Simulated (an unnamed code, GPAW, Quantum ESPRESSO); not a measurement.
# Monolayer Ta2CS2: surface electronic structure, part 4 of 8

Wanted: the bands by layer, the work function or ionisation potential, and valence spectra of monolayer Ta2CS2. Spin–orbit coupling is left out of the bands unless a step names it.

unnamed code, Quantum ESPRESSO 7.5 and GPAW 26.7.0; DFT, LDA, plane-wave PAW, default files, scalar-relativistic (the session's first sound run).

So far, work function, upper face (eV): step 3 (relaxing the atoms, LDA) 5.67; step 4 (bands by layer, LDA) 5.67; step 6 (Quantum ESPRESSO: planar potential) 5.68.

## Step 7: Projected DOS and spectra

Level of this step: DFT, LDA, plane waves, ultrasoft GBRV pseudopotentials, scalar-relativistic (Quantum ESPRESSO).

projwfc.x splits the states by atom and shell, which the spectra need, since each shell has its own cross section.

File projwfc.in:

```
&projwfc
  prefix = 'pes'
  outdir = './tmp'
  filpdos = 'pes'
  ngauss = 0
  degauss = 0.01102
  DeltaE = 0.05
  Emin = -28.12
  Emax = 13.88
/
```

The run is started by

```bash
OMP_NUM_THREADS=1 mpirun -n 4 projwfc.x -in projwfc.in > projwfc.out
```

Log:

```text
[banner, memory and clock lines left out]
Program PROJWFC v.7.5 starts

          URL

     ./tmp/pes.save/

     IMPORTANT: XC functional enforced from input :
     Exchange-correlation= PZ
                           (   1   1   0   0   0   0   0)
     Any further DFT definition will be discarded
     Please, verify this is what you really want

     negative rho (up, down):  1.950E-01 0.000E+00

     Gaussian broadening (read from input): ngauss,degauss=   0    0.011020

     Calling projwave ....
     one sub-group per band group will be used

     linear algebra parallelized on   4 procs

  Problem Sizes
  natomwfc =           38
  nx       =           19
  nbnd     =           29
  nkstot   =           19
  npwx     =         1458
  nkb      =           94

     Atomic states used for projection
     (read from pseudopotential files):

     state #   1: atom   1 (S  ), wfc  1 (l=0 m= 1)
     state #   2: atom   1 (S  ), wfc  2 (l=1 m= 1)
     state #   3: atom   1 (S  ), wfc  2 (l=1 m= 2)
     state #   4: atom   1 (S  ), wfc  2 (l=1 m= 3)
     state #   5: atom   2 (Ta ), wfc  1 (l=0 m= 1)
     state #   6: atom   2 (Ta ), wfc  2 (l=1 m= 1)
     state #   7: atom   2 (Ta ), wfc  2 (l=1 m= 2)
     state #   8: atom   2 (Ta ), wfc  2 (l=1 m= 3)
     state #   9: atom   2 (Ta ), wfc  3 (l=2 m= 1)
     state #  10: atom   2 (Ta ), wfc  3 (l=2 m= 2)
     state #  11: atom   2 (Ta ), wfc  3 (l=2 m= 3)
     state #  12: atom   2 (Ta ), wfc  3 (l=2 m= 4)
     state #  13: atom   2 (Ta ), wfc  3 (l=2 m= 5)
     state #  14: atom   2 (Ta ), wfc  4 (l=0 m= 1)
     state #  15: atom   2 (Ta ), wfc  5 (l=1 m= 1)
     state #  16: atom   2 (Ta ), wfc  5 (l=1 m= 2)
     state #  17: atom   2 (Ta ), wfc  5 (l=1 m= 3)
     state #  18: atom   3 (C  ), wfc  1 (l=0 m= 1)
     state #  19: atom   3 (C  ), wfc  2 (l=1 m= 1)
     state #  20: atom   3 (C  ), wfc  2 (l=1 m= 2)
     state #  21: atom   3 (C  ), wfc  2 (l=1 m= 3)
     state #  22: atom   4 (Ta ), wfc  1 (l=0 m= 1)
     state #  23: atom   4 (Ta ), wfc  2 (l=1 m= 1)
     state #  24: atom   4 (Ta ), wfc  2 (l=1 m= 2)
     state #  25: atom   4 (Ta ), wfc  2 (l=1 m= 3)
     state #  26: atom   4 (Ta ), wfc  3 (l=2 m= 1)
     state #  27: atom   4 (Ta ), wfc  3 (l=2 m= 2)
     state #  28: atom   4 (Ta ), wfc  3 (l=2 m= 3)
     state #  29: atom   4 (Ta ), wfc  3 (l=2 m= 4)
     state #  30: atom   4 (Ta ), wfc  3 (l=2 m= 5)
     state #  31: atom   4 (Ta ), wfc  4 (l=0 m= 1)
     state #  32: atom   4 (Ta ), wfc  5 (l=1 m= 1)
     state #  33: atom   4 (Ta ), wfc  5 (l=1 m= 2)
     state #  34: atom   4 (Ta ), wfc  5 (l=1 m= 3)
     state #  35: atom   5 (S  ), wfc  1 (l=0 m= 1)
     state #  36: atom   5 (S  ), wfc  2 (l=1 m= 1)
     state #  37: atom   5 (S  ), wfc  2 (l=1 m= 2)
     state #  38: atom   5 (S  ), wfc  2 (l=1 m= 3)

 k =   0.0000000000  0.0000000000  0.0000000000
==== e(   1) =   -66.63842 eV ====
     psi = 0.469*[#   5]+0.469*[#  22]+0.016*[#  15]+0.016*[#  32]+0.009*[#  14]
          +0.009*[#  31]+0.002*[#  18]+0.002*[#   2]+0.002*[#  36]+0.001*[#   1]
          +0.001*[#  35]
    |psi|^2 = 1.000
==== e(   2) =   -66.59058 eV ====
     psi = 0.451*[#   5]+0.451*[#  22]+0.026*[#  15]+0.026*[#  32]+0.016*[#  19]
          +0.006*[#  14]+0.006*[#  31]+0.004*[#   2]+0.004*[#   9]+0.004*[#  26]
          +0.004*[#  36]
    |psi|^2 = 1.000
==== e(   3) =   -33.42901 eV ====
     psi = 0.480*[#   6]+0.480*[#  23]+0.010*[#  15]+0.010*[#  32]+0.008*[#  18]
          +0.002*[#   1]+0.002*[#   2]+0.002*[#  35]+0.002*[#  36]+0.001*[#  14]
          +0.001*[#  31]
    |psi|^2 = 1.000
==== e(   4) =   -33.05822 eV ====
     psi = 0.245*[#   7]+0.245*[#   8]+0.245*[#  24]+0.245*[#  25]+0.004*[#  16]
          +0.004*[#  17]+0.004*[#  33]+0.004*[#  34]
    |psi|^2 = 1.000
==== e(   5) =   -33.05822 eV ====
     psi = 0.245*[#   7]+0.245*[#   8]+0.245*[#  24]+0.245*[#  25]+0.004*[#  16]
          +0.004*[#  17]+0.004*[#  33]+0.004*[#  34]
    |psi|^2 = 1.000
==== e(   6) =   -32.96559 eV ====
     psi = 0.240*[#   7]+0.240*[#   8]+0.240*[#  24]+0.240*[#  25]+0.008*[#  16]
          +0.008*[#  17]+0.008*[#  33]+0.008*[#  34]+0.004*[#  20]+0.004*[#  21]

    |psi|^2 = 1.000
==== e(   7) =   -32.96559 eV ====
     psi = 0.240*[#   7]+0.240*[#   8]+0.240*[#  24]+0.240*[#  25]+0.008*[#  16]
          +0.008*[#  17]+0.008*[#  33]+0.008*[#  34]+0.004*[#  20]+0.004*[#  21]

    |psi|^2 = 1.000
==== e(   8) =   -32.92029 eV ====
     psi = 0.490*[#   6]+0.490*[#  23]+0.006*[#  14]+0.006*[#  31]+0.002*[#   1]
          +0.002*[#  35]+0.002*[#   2]+0.002*[#  36]
    |psi|^2 = 1.000
==== e(   9) =   -12.65058 eV ====
     psi = 0.235*[#  14]+0.235*[#  31]+0.195*[#   1]+0.195*[#  35]+0.102*[#  18]
          +0.011*[#   5]+0.011*[#  22]+0.007*[#   2]+0.007*[#  36]
    |psi|^2 = 0.999
==== e(  10) =   -11.92854 eV ====
     psi = 0.254*[#   1]+0.254*[#  35]+0.164*[#  15]+0.164*[#  32]+0.060*[#  14]
          +0.060*[#  31]+0.012*[#  19]+0.007*[#   5]+0.007*[#  22]+0.005*[#   6]
          +0.005*[#  23]+0.004*[#   2]+0.004*[#  36]
    |psi|^2 = 0.999
==== e(  11) =    -9.74492 eV ====
     psi = 0.293*[#  18]+0.170*[#  15]+0.170*[#  32]+0.129*[#   1]+0.129*[#  35]
          +0.018*[#  14]+0.018*[#  31]+0.016*[#   6]+0.016*[#  23]+0.010*[#   5]
          +0.010*[#  22]+0.009*[#   9]+0.009*[#  26]
    |psi|^2 = 0.998
==== e(  12) =    -5.29781 eV ====
     psi = 0.257*[#  19]+0.212*[#   9]+0.212*[#  26]+0.083*[#   2]+0.083*[#  36]
          +0.036*[#   1]+0.036*[#  35]+0.029*[#  14]+0.029*[#  31]+0.008*[#   5]
          +0.008*[#  22]+0.001*[#  15]+0.001*[#  32]
    |psi|^2 = 0.995
==== e(  13) =    -3.26332 eV ====
     psi = 0.189*[#  20]+0.189*[#  21]+0.106*[#  12]+0.106*[#  13]+0.106*[#  29]
          +0.106*[#  30]+0.031*[#  10]+0.031*[#  11]+0.031*[#  27]+0.031*[#  28]
          +0.017*[#   3]+0.017*[#   4]+0.017*[#  37]+0.017*[#  38]
    |psi|^2 = 0.998
==== e(  14) =    -3.26332 eV ====
     psi = 0.189*[#  20]+0.189*[#  21]+0.106*[#  12]+0.106*[#  13]+0.106*[#  29]
          +0.106*[#  30]+0.031*[#  10]+0.031*[#  11]+0.031*[#  27]+0.031*[#  28]
          +0.017*[#   3]+0.017*[#   4]+0.017*[#  37]+0.017*[#  38]
    |psi|^2 = 0.998
==== e(  15) =    -1.90825 eV ====
     psi = 0.354*[#   2]+0.354*[#  36]+0.111*[#  18]+0.072*[#   9]+0.072*[#  26]
          +0.004*[#   1]+0.004*[#  35]+0.003*[#   6]+0.003*[#  23]+0.002*[#  14]
          +0.002*[#  15]+0.002*[#  31]+0.002*[#  32]+0.002*[#   5]+0.002*[#  22]

    |psi|^2 = 0.989
==== e(  16) =    -0.43176 eV ====
     psi = 0.118*[#  12]+0.118*[#  13]+0.118*[#  29]+0.118*[#  30]+0.116*[#   3]
          +0.116*[#   4]+0.116*[#  37]+0.116*[#  38]+0.013*[#  10]+0.013*[#  11]
[...]
+0.002*[#  10]+0.002*[#  11]+0.002*[#  27]+0.002*[#  28]
[...]
+0.002*[#  35]+0.001*[#   5]+0.001*[#  22]
[...]
+0.004*[#  16]+0.004*[#  17]+0.004*[#  33]+0.004*[#  34]
[...]
+0.004*[#  16]+0.004*[#  17]+0.004*[#  33]+0.004*[#  34]
[...]
+0.002*[#  32]
[...]
+0.061*[#  27]+0.061*[#  28]
[...]
+0.061*[#  27]+0.061*[#  28]
[...]
+0.015*[#   1]+0.015*[#  35]+0.002*[#  15]+0.002*[#  32]
[...]
k =   0.0000000000  0.0962250449  0.0000000000
[...]
+0.002*[#   2]+0.002*[#  36]+0.001*[#  18]
[...]
+0.003*[#  26]
[...]
+0.004*[#  17]+0.004*[#  33]+0.004*[#  34]
[...]
+0.003*[#  14]+0.003*[#  20]+0.003*[#  21]+0.003*[#  31]
[...]
+0.001*[#   2]+0.001*[#  36]
[...]
+0.012*[#  22]+0.006*[#   2]+0.006*[#  36]
[...]
+0.002*[#  28]
[...]
+0.008*[#  22]
[...]
+0.001*[#   5]+0.001*[#  22]
[...]
+0.017*[#   3]+0.017*[#   4]+0.017*[#  37]+0.017*[#  38]
[...]
+0.001*[#   5]+0.001*[#  22]
[...]
+0.001*[#  31]
[...]
+0.002*[#  34]
[...]
+0.001*[#   6]+0.001*[#  23]
[...]
+0.001*[#  23]
[...]
+0.002*[#  17]+0.002*[#  33]+0.002*[#  34]
[...]
+0.003*[#  17]+0.003*[#  33]+0.003*[#  34]
[...]
+0.002*[#  18]+0.002*[#  19]
[...]
+0.002*[#  16]+0.002*[#  17]+0.002*[#  33]+0.002*[#  34]
[...]
+0.003*[#  17]+0.003*[#  33]+0.003*[#  34]
[...]
+0.003*[#  36]
[...]
+0.004*[#  26]+0.004*[#  14]+0.004*[#  31]
[...]
+0.058*[#  27]+0.058*[#  28]
[...]
+0.001*[#  26]
[...]
k =   0.0000000000  0.1924500898  0.0000000000
[...]
+0.001*[#   2]+0.001*[#  36]
[...]
+0.001*[#   2]+0.001*[#  36]
[...]
+0.001*[#   9]+0.001*[#  26]
[...]
+0.001*[#   1]+0.001*[#   2]+0.001*[#  35]+0.001*[#  36]
[...]
+0.001*[#   7]+0.001*[#   8]+0.001*[#  24]+0.001*[#  25]
[...]
+0.003*[#  33]+0.003*[#  34]+0.001*[#   6]+0.001*[#  23]
[...]
+0.003*[#  17]+0.003*[#  33]+0.003*[#  34]
[...]
+0.002*[#  17]+0.002*[#  33]+0.002*[#  34]
[...]
+0.001*[#   1]+0.001*[#  35]+0.001*[#   7]+0.001*[#   8]
[...]
+0.001*[#  20]+0.001*[#  21]
[...]
+0.002*[#  34]
[...]
+0.005*[#   1]+0.005*[#  35]+0.003*[#  15]+0.003*[#  32]
[...]
+0.001*[#  33]+0.001*[#  34]
[...]
+0.001*[#  15]+0.001*[#  32]
[...]
k =   0.0000000000  0.2886751346  0.0000000000
[...]
k =   0.0000000000  0.3849001795  0.0000000000
[...]
k =   0.0000000000  0.4811252244  0.0000000000
[...]
k =   0.0000000000 -0.5773502693  0.0000000000
[...]
k =   0.0833333333  0.1443375673  0.0000000000
[...]
k =   0.0833333333  0.2405626122  0.0000000000
[...]
+0.001*[#  19]
[...]
+0.001*[#  37]+0.001*[#  38]
[...]
+0.018*[#  1
[... cut ...]
26]+0.063*[#  12]
[...]
+0.002*[#  25]
[...]
+0.001*[#  34]
[...]
+0.002*[#  21]+0.001*[#   1]+0.001*[#  35]
[...]
+0.002*[#  26]
[...]
+0.002*[#   9]+0.002*[#  26]
[...]
k =   0.1666666667  0.2886751347  0.0000000000
[...]
+0.003*[#  14]+0.003*[#  31]
[...]
+0.003*[#  34]+0.002*[#   2]+0.002*[#  36]
[...]
+0.001*[#  38]
[...]
+0.001*[#  37]+0.001*[#  38]
[...]
+0.002*[#  31]
[...]
+0.004*[#  23]+0.002*[#  20]+0.002*[#  21]
[...]
+0.003*[#  21]+0.003*[#  37]+0.003*[#  38]
[...]
+0.001*[#   8]+0.001*[#  24]+0.001*[#  25]
[...]
+0.003*[#  24]+0.003*[#  25]+0.002*[#   9]+0.002*[#  26]
[...]
+0.002*[#  25]
[...]
+0.002*[#   7]+0.002*[#   8]+0.002*[#  24]+0.002*[#  25]
[...]
+0.001*[#  14]+0.001*[#  31]
[...]
+0.002*[#  16]+0.002*[#  17]+0.002*[#  33]+0.002*[#  34]
[...]
+0.001*[#  24]+0.001*[#  25]
[...]
+0.003*[#  17]+0.003*[#  33]+0.003*[#  34]
[...]
+0.005*[#  31]+0.004*[#  15]+0.004*[#  32]
[...]
+0.004*[#  33]+0.004*[#  34]+0.003*[#   1]+0.003*[#  35]
[...]
+0.002*[#   1]+0.002*[#  35]+0.002*[#  14]+0.002*[#  31]
    |psi|^2 = 0.989
==== e(  24) =     4.35109 eV ====
     psi = 0.113*[#  12]+0.113*[#  13]+0.113*[#  29]+0.113*[#  30]+0.050*[#   3]
[...]
+0.002*[#  15]+0.002*[#  32]
    |psi|^2 = 0.959
==== e(  25) =     4.84502 eV ====
     psi = 0.127*[#  12]+0.127*[#  13]+0.127*[#  29]+0.127*[#  30]+0.064*[#  10]
[...]
+0.001*[#  16]+0.001*[#  17]+0.001*[#  33]+0.001*[#  34]
    |psi|^2 = 0.965
==== e(  26) =     5.09141 eV ====
     psi = 0.145*[#  10]+0.145*[#  11]+0.145*[#  27]+0.145*[#  28]+0.034*[#   1]
[...]
+0.002*[#  16]+0.002*[#  17]+0.002*[#  33]+0.002*[#  34]
    |psi|^2 = 0.942
==== e(  27) =     5.25818 eV ====
     psi = 0.141*[#   9]+0.141*[#  26]+0.096*[#  19]+0.063*[#  10]+0.063*[#  11]
[...]
+0.002*[#  35]
    |psi|^2 = 0.976
==== e(  28) =     6.68825 eV ====
     psi = 0.130*[#  19]+0.083*[#  10]+0.083*[#  11]+0.083*[#  27]+0.083*[#  28]
[...]
+0.032*[#  30]+0.032*[#   9]+0.032*[#  26]+0.023*[#   3]+0.023*[#   4]
          +0.023*[#  37]+0.023*[#  38]+0.018*[#  20]+0.018*[#  21]+0.011*[#   2]
          +0.011*[#  36]+0.005*[#  16]+0.005*[#  17]+0.005*[#  33]+0.005*[#  34]
          +0.001*[#   1]+0.001*[#  35]+0.001*[#   5]+0.001*[#  22]
    |psi|^2 = 0.915
==== e(  29) =     7.62695 eV ====
     psi = 0.283*[#  18]+0.049*[#  10]+0.049*[#  11]+0.049*[#  27]+0.049*[#  28]
          +0.033*[#  14]+0.033*[#  31]+0.030*[#  12]+0.030*[#  13]+0.030*[#  29]
          +0.030*[#  30]+0.022*[#  15]+0.022*[#  32]+0.021*[#   3]+0.021*[#   4]
          +0.021*[#  37]+0.021*[#  38]+0.013*[#  20]+0.013*[#  21]+0.007*[#   1]
          +0.007*[#  35]+0.004*[#   9]+0.004*[#  26]
    |psi|^2 = 0.848

 k =   0.1666666667  0.3849001795  0.0000000000
==== e(   1) =   -66.61195 eV ====
     psi = 0.446*[#   5]+0.446*[#  22]+0.018*[#  16]+0.018*[#  17]+0.018*[#  33]
          +0.018*[#  34]+0.006*[#  20]+0.006*[#  21]+0.005*[#  14]+0.005*[#  31]
          +0.003*[#  15]+0.003*[#  32]
    |psi|^2 = 1.000
==== e(   2) =   -66.58790 eV ====
     psi = 0.474*[#   5]+0.474*[#  22]+0.009*[#  14]+0.009*[#  31]+0.005*[#  15]
          +0.005*[#  32]+0.004*[#  19]+0.002*[#  16]+0.002*[#  17]+0.002*[#  33]
          +0.002*[#  34]+0.002*[#  20]+0.002
```

This step gave:

| Item | Value |
| --- | --- |
| share of occupied states in no projected shell | 0.005 of the occupied states in the window |
| DOS at the Fermi level | 1.827 states/eV/cell |

The DOS has structure finer than the step of the table below, so its rows give means over 0.5 eV, whole bins alone (the curve runs from -16.4 to 4.13 eV). Peaks (eV: height): total -4.77: 7.33, -2.47: 4.96, 2.53: 4.75, 3.23: 6.79; S 3p -5.57: 1.26, -4.87: 2.1, -2.47: 3.09, 3.23: 1.28; Ta 5d -5.67: 1.14, -4.77: 2.82, 2.53: 3.54, 3.23: 4.82; C 2p -6.27: 0.728, -5.67: 0.81, -4.77: 2.02, 2.43: 0.481; S 3s -12.57: 2.84, -11.67: 0.522.

DOS against E, zero at the Fermi level; means over each step; 7 of 8 lines; values in states/eV/cell:

```csv
E (eV),total,S 3p,Ta 5d,C 2p,S 3s,Ta 6p,C 2s
-15.5,0,0,0,0,0,0,0
-15.0,0.00144,2.1e-5,0,0,5.6e-4,3.5e-5,1.4e-4
-14.5,0.220,0.00348,1.9e-4,4.4e-4,0.0857,0.0208,0.0198
-14.0,0.560,0.00892,0.00377,0.00319,0.244,0.131,0.0305
-13.5,1.34,0.0195,0.0415,0.00859,0.701,0.377,0.0246
-13.0,2.63,0.0350,0.314,0.00810,1.60,0.474,0.0498
-12.5,3.14,0.0304,0.497,0.00466,2.16,0.347,0.0409
-12.0,0.541,0.00145,0.0935,2.9e-4,0.142,0.116,0.162
-11.5,2.82,0.00644,0.577,0.00269,0.298,0.666,1.13
-11.0,0.746,0.00134,0.153,4.6e-4,0.0677,0.187,0.322
-10.5,2.1e-4,0,2.8e-5,0,3.0e-5,6.3e-5,8.4e-5
-10.0,0,0,0,0,0,0,0
-9.5,0,0,0,0,0,0,0
-9.0,0,0,0,0,0,0,0
-8.5,0,0,0,0,0,0,0
-8.0,0.00477,9.3e-4,0.00167,0.00127,6.6e-5,4.7e-5,0
-7.5,0.439,0.0815,0.151,0.120,0.00985,0.00688,0.00166
-7.0,1.11,0.183,0.389,0.319,0.0457,0.0284,0.00759
-6.5,1.69,0.235,0.566,0.532,0.0822,0.0760,0.0153
-6.0,1.58,0.301,0.515,0.461,0.0608,0.106,0.0153
-5.5,3.01,0.965,0.901,0.660,0.0617,0.214,0.0202
-5.0,4.61,1.39,1.74,1.06,0.0211,0.341,0.00667
-4.5,4.71,1.40,1.70,1.12,0.0518,0.389,0.00755
-4.0,3.16,1.28,1.16,0.440,0.0820,0.139,0.00689
-3.5,3.50,1.89,1.04,0.260,0.0878,0.133,0.0233
-3.0,3.87,2.21,1.11,0.230,0.103,0.118,0.0217
-2.5,4.59,2.82,1.14,0.257,0.127,0.136,0.0320
-2.0,2.81,1.66,0.724,0.212,0.0658,0.0704,0.0228
-1.5,1.81,0.989,0.539,0.183,0.0139,0.0561,0.00529
-1.0,1.28,0.476,0.634,0.101,0.00654,0.0332,0.00753
-0.5,1.33,0.452,0.702,0.117,0.00500,0.0228,0.00701
0.0,1.42,0.471,0.759,0.136,0.00270,0.0170,0.00123
0.5,1.18,0.283,0.779,0.0758,0.00303,0.0148,0.00148
1.0,1.40,0.278,0.967,0.0976,0.00594,0.0188,0.00262
1.5,1.22,0.177,0.898,0.0791,0.0107,0.0213,0.00189
2.0,3.69,0.234,2.83,0.340,0.0470,0.0372,0.00692
2.5,4.21,0.455,3.10,0.392,0.0315,0.0396,0.00526
3.0,4.41,0.811,3.11,0.182,0.0738,0.0478,0.00341
3.5,4.51,0.735,3.23,0.230,0.0621,0.0335,0.00295
```

(Part 4 of 8 ends here.)

[Logs are printed without paths, hosts, clocks, repeated set-up lines and the standing remarks that a program may print on its own settings, such as how far it seeks lower states.]

[Hosts, paths, dates, database ids (printed as entryN), source tags and the programs' standing remarks are cut or masked in the printed files.]

[Maps of the electrostatic potential energy from the unnamed code leave out the sawtooth potential of an applied field or a dipole correction, so their vacuum need not be flat; work functions include it.]
